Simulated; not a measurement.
# The (210) face of bcc Li (12-atom slab): surface electronic structure, part 2 of 2

How far below the vacuum do the levels of the (210) face of bcc Li (12-atom slab) lie, and where along the normal do they sit?

DFT, PBEsol, plane-wave PAW, default files, scalar-relativistic.

So far, work function, upper face (eV): step 3 (relaxing the atoms) 3.05.

### Step 4. Layer-resolved bands, DOS and potential (continued)

From the Fermi level. Table of planar mean, electrostatic potential by z:

| z (Å) | planar mean, electrostatic potential (eV) |
| --- | --- |
| 0.0 | 3.02 |
| 0.5 | 3.02 |
| 1.0 | 3.02 |
| 1.5 | 3.02 |
| 2.0 | 3.02 |
| 2.5 | 3.01 |
| 3.0 | 3.01 |
| 3.5 | 3.00 |
| 4.0 | 2.98 |
| 4.5 | 2.93 |
| 5.0 | 2.78 |
| 5.5 | 2.45 |
| 6.0 | 1.73 |
| 6.5 | 0.0917 |
| 7.0 | -1.07 |
| 7.5 | -0.995 |
| 8.0 | -0.756 |
| 8.5 | -0.478 |
| 9.0 | -0.784 |
| 9.5 | -1.09 |
| 10.0 | -0.718 |
| 10.5 | -0.551 |
| 11.0 | -0.552 |
| 11.5 | -0.668 |
| 12.0 | -0.943 |
| 12.5 | -0.978 |
| 13.0 | -0.494 |
| 13.5 | -0.659 |
| 14.0 | -0.960 |
| 14.5 | -1.16 |
| 15.0 | -0.316 |
| 15.5 | 1.38 |
| 16.0 | 2.32 |
| 16.5 | 2.72 |
| 17.0 | 2.90 |
| 17.5 | 2.97 |
| 18.0 | 3.00 |
| 18.5 | 3.01 |
| 19.0 | 3.01 |
| 19.5 | 3.02 |
| 20.0 | 3.02 |
| 20.5 | 3.02 |
| 21.0 | 3.02 |

Window up to 2.9 eV. Shell moments, by row:

```
element  shell  occupied states an atom  centre of occupied part (eV)  rms width of occupied part (eV)  centre up to the window's top (eV)  rms width up to the window's top (eV)
     Li     2s                   0.9063                        -1.379                           0.8953                             -0.4688                                  1.494
     Li    2p*                  0.09524                       -0.6204                           0.5927                               1.315                                  1.029
```

Broadened DOS, unweighted empty DOS against E, zero at the Fermi level; read off at these points:

| E (eV) | broadened DOS, unweighted empty DOS (states/eV/cell) |
| --- | --- |
| -0.93 | 6.5e-5 |
| -0.82 | 4.8e-4 |
| -0.72 | 0.00290 |
| -0.62 | 0.0141 |
| -0.53 | 0.0564 |
| -0.42 | 0.184 |
| -0.33 | 0.495 |
| -0.23 | 1.10 |
| -0.12 | 2.06 |
| -0.03 | 3.26 |
| 0.07 | 4.49 |
| 0.17 | 5.50 |
| 0.28 | 6.21 |
| 0.38 | 6.68 |
| 0.47 | 7.01 |
| 0.57 | 7.23 |
| 0.68 | 7.34 |
| 0.78 | 7.32 |
| 0.88 | 7.17 |
| 0.97 | 6.95 |
| 1.07 | 6.70 |
| 1.18 | 6.43 |
| 1.27 | 6.11 |
| 1.38 | 5.73 |
| 1.48 | 5.30 |
| 1.57 | 4.85 |
| 1.68 | 4.45 |
| 1.77 | 4.17 |
| 1.88 | 4.04 |
| 1.98 | 4.06 |
| 2.08 | 4.17 |
| 2.17 | 4.36 |
| 2.27 | 4.58 |

The spectra weight each projected shell by its atomic cross section (Dirac–Hartree–Slater) and angular factor, for unpolarised light with the analyser at 45° from the beam. Broadening, on top of any smearing of the DOS itself: a Gaussian of 0.2 eV and a Lorentzian of 0.2 eV plus 0.08 times the binding energy (full widths), Fermi edge at 20 K. Each atom is damped by exp[−depth/(λ cos θ)], θ = 0° from the normal, λ from the universal curve. Curves are cut 10 eV under the photon energy, above any shell that the free atom's threshold puts out of reach, or at the lower edge of the window: 5.2 eV at 21.2 eV, 5.2 eV at 60 eV, 5.2 eV at 1486.7 eV and 5.2 eV at 8047.8 eV. A star in tables and legends marks shells that hold the states left over by the projection (9.5 % of the filled ones), a stand-in for orbitals that the files don't project on. Dipole terms alone, which is rough above 3 keV; no background, satellites or final-state effects.

How the area divides among the shells (%):

```
 shell  21.2 eV  60 eV  1486.7 eV  8047.8 eV
 Li 2s     98.2   99.3      100.0      100.0
Li 2p*      1.8    0.7        0.0        0.0
```

Cross sections used, in Mb an electron:

```
 shell  21.2 eV   60 eV  1486.7 eV  8047.8 eV
 Li 2s     0.47   0.060     1.1e-5     4.6e-8
Li 2p*    0.075  0.0036     3.3e-8    2.3e-11
```

Regions along c: top from 12.4 to 19.1 Å, middle from 9.4 to 12.2 Å. The top region's edge passes close to a layer, so the weights are only a guide.

States with weight above 0.08 nearest the zero at X of the zone, within the window kept, -3.3 to 3.2 eV (levels that the program groups as degenerate share a row):

| E (eV) | weight, total | weight, top | weight, middle |
| --- | --- | --- | --- |
| -1.02 | 2.00 | 0.46 | 0.96 |
| -0.36 | 2.00 | 0.85 | 0.22 |
| 0.26 | 2.00 | 0.40 | 1.07 |
| 0.56 | 2.00 | 0.77 | 0.43 |
| 0.76 | 2.00 | 0.64 | 0.62 |
| 1.11 | 2.00 | 0.76 | 0.40 |
| 2.56 | 2.00 | 0.92 | 0.13 |
| 3.12 | 2.00 | 0.76 | 0.39 |

States with weight above 0.08 nearest the zero at Γ of the zone, within the window kept, -3.3 to 3.2 eV (levels that the program groups as degenerate share a row):

| E (eV) | weight, total | weight, top | weight, middle |
| --- | --- | --- | --- |
| -1.65 | 1.00 | 0.33 | 0.32 |
| -1.50 | 1.00 | 0.24 | 0.47 |
| -1.40 | 1.00 | 0.25 | 0.47 |
| -0.80 | 1.00 | 0.41 | 0.14 |
| -0.76 | 1.00 | 0.42 | 0.12 |
| -0.28 | 1.00 | 0.41 | 0.14 |
| 0.36 | 1.00 | 0.37 | 0.25 |
| 0.53 | 1.00 | 0.35 | 0.29 |
| 0.71 | 1.00 | 0.42 | 0.14 |
| 1.46 | 1.00 | 0.38 | 0.18 |

States with weight above 0.08 nearest the zero at Y of the zone, within the window kept, -3.3 to 3.2 eV (levels that the program groups as degenerate share a row):

```
E (eV)  weight, total  weight, top  weight, middle
 -2.02           1.00         0.41            0.13
 -1.22           1.00         0.32            0.36
 -0.82           1.00         0.37            0.24
  0.08           1.00         0.42            0.12
  0.28           1.00         0.38            0.19
  0.34           1.00         0.24            0.46
  0.68           1.00         0.36            0.23
  0.91           1.00         0.43            0.12
  1.45           1.00         0.34            0.29
  1.83           1.00         0.42            0.13
```

States with weight above 0.08 nearest the zero at S of the zone, within the window kept, -3.3 to 3.2 eV (levels that the program groups as degenerate share a row):

```csv
E (eV),"weight, total","weight, top","weight, middle"
-0.66,2.00,0.51,0.85
-0.56,2.00,0.40,1.08
-0.10,2.00,0.82,0.27
0.10,2.00,0.82,0.29
0.78,2.00,0.72,0.52
1.93,2.00,0.76,0.45
2.81,2.00,0.85,0.24
```

The largest force component on a free atom is 0.012 eV/Å, so the atoms are at rest for these settings too. At the Fermi level the DOS is 7.87 states/eV a cell.

### Step 5. Maps in the surface zone

Analysers record intensity over the zone at fixed energy, so the same weights are taken on a square grid of wave vectors.

input.yaml

```yaml
crystal:
  lattice:
    - [3.5093, 0.0, 0.0]
    - [0.0, 7.8470333534, 0.0]
    - [0.0, 0.0, 21.6317366888]
  atoms:
    - { symbol: Li, position: [1.0, 0.3453277733, 0.6873977388] }
    - { symbol: Li, position: [0.5, 0.022507906, 0.6567761971] }
    - { symbol: Li, position: [1.0, 0.7041676616, 0.6218437319] }
    - { symbol: Li, position: [0.5, 0.4077859244, 0.5818722044] }
    - { symbol: Li, position: [1.0, 0.116666667, 0.554413338] }
    - { symbol: Li, position: [0.5, 0.816666667, 0.518137779] }
    - { symbol: Li, position: [1.0, 0.516666667, 0.481862221] }
    - { symbol: Li, position: [0.5, 0.216666667, 0.445586662] }
    - { symbol: Li, position: [1.0, 0.9255474096, 0.4181277956] }
    - { symbol: Li, position: [0.5, 0.6291656724, 0.3781562681] }
    - { symbol: Li, position: [1.0, 0.310825428, 0.3432238029] }
    - { symbol: Li, position: [0.5, -0.0119944393, 0.3126022612] }
kpoints:
  mp_grid: { grid: [10, 6, 1] }
scf:
  occupations: { method: fermi_dirac, width: 0.05 }
  n_extra_bands: 11
hamiltonian:
  xc: pbesol
  pseudopotentials: { kind: paw }
output:
  forces: true
  write_potential: true
  volumetric_format: []
  eigenstates:
    kpoints:
      - [0.3800401, -0.3862725, 0.0]
      - [0.4575351, -0.3862725, 0.0]
      - [-0.4649699, -0.3862725, 0.0]
      - [-0.3874749, -0.3862725, 0.0]
      - [-0.30998, -0.3862725, 0.0]
      - [-0.232485, -0.3862725, 0.0]
      # [... 73 more points ...]
      - [-0.077495, 0.0, 0.0]
      - [0.0, 0.0, 0.0]
    e_range: [-3.0, 1.5]
    unfold:
      supercell_matrix: [[1, 0, 0], [0, 1, 0], [0, 0, 1]]
      layers:
        axis: 3
        edges: [0.115571, 0.427449, 0.436518, 0.563482, 0.572551, 0.884429]
```

Command:

```console
$ dft run input.yaml --threads 2 --pin off --max-ram 4096MiB --backend cpu --events-out ev --progress --plain --runs-dir out
```

Elapsed: 40 s, on 2 threads of Intel Xeon Platinum 8488C (Sapphire Rapids), shared host; peak memory 1.1 GiB.

A(k, E = +0.00 eV), top over kx and ky. Zero: Fermi level; centre [0, 0, 0]; axes [1, 0, 0], [0, 1, 0].

Ten even steps from '0' (0.11 eV⁻¹) to '9' (3.06 eV⁻¹):
```
67951008580015976
13930132223103931
29643060006034692
75840153635104857
28950246264205982
41216001210061214
47870016661007874
34983136963138943
18529050005092581
34983136963138943
47870016661007874
41216001210061214
28950246264205982
75840153635104857
29643060006034692
13930132223103931
67951008580015976
```
Columns: kx (Å⁻¹) from -1.11 to 1.11; rows upwards: ky (Å⁻¹) from -1.11 to 1.11.

A(k, E = -0.50 eV), top over kx and ky. Zero: Fermi level; centre [0, 0, 0]; axes [1, 0, 0], [0, 1, 0].

Ten even steps from '0' (0.11 eV⁻¹) to '9' (3.88 eV⁻¹):
```
17521050005012571
03206011111060230
11002221012220011
01101300100310110
35915005350051953
03100010001000130
45862011011026854
02104000000040120
00003050005030000
02104000000040120
45862011011026854
03100010001000130
35915005350051953
01101300100310110
11002221012220011
03206011111060230
17521050005012571
```
Columns: kx (Å⁻¹) from -1.11 to 1.11; rows upwards: ky (Å⁻¹) from -1.11 to 1.11.

Levels are drawn here with a half width of 0.05 eV, so heights of A(k,E) don't compare between steps with other widths.

In the map at +0.00 eV the intensity peaks 0.14 Å⁻¹ from the map's centre (the map runs past the first zone), and 64 % of the points pass 30 % of that peak; the grid step of 0.14 Å⁻¹ is coarse against sharp contours.

### Step 6. Results

```yaml
work_function: 3.02 eV
```

In words: The Fermi level of the (210) face of bcc Li (12-atom slab) lies 3.02 eV below the vacuum. These regions are too coarse for a count of the upper face's surface states. The slab's own atoms span 8.1 Å, so bulk bands appear as a few quantum-well levels, and states of the two faces can mix.

[Logs are printed without paths, hosts, clocks, repeated set-up lines and the standing remarks that a program may print on its own settings, such as how far it seeks lower states.]

[Hosts, paths, dates, database ids (printed as entryN), source tags and the programs' standing remarks are cut or masked in the printed files.]

[Maps of the electrostatic potential energy from the program leave out the sawtooth potential of an applied field or a dipole correction, so their vacuum need not be flat; work functions include it.]
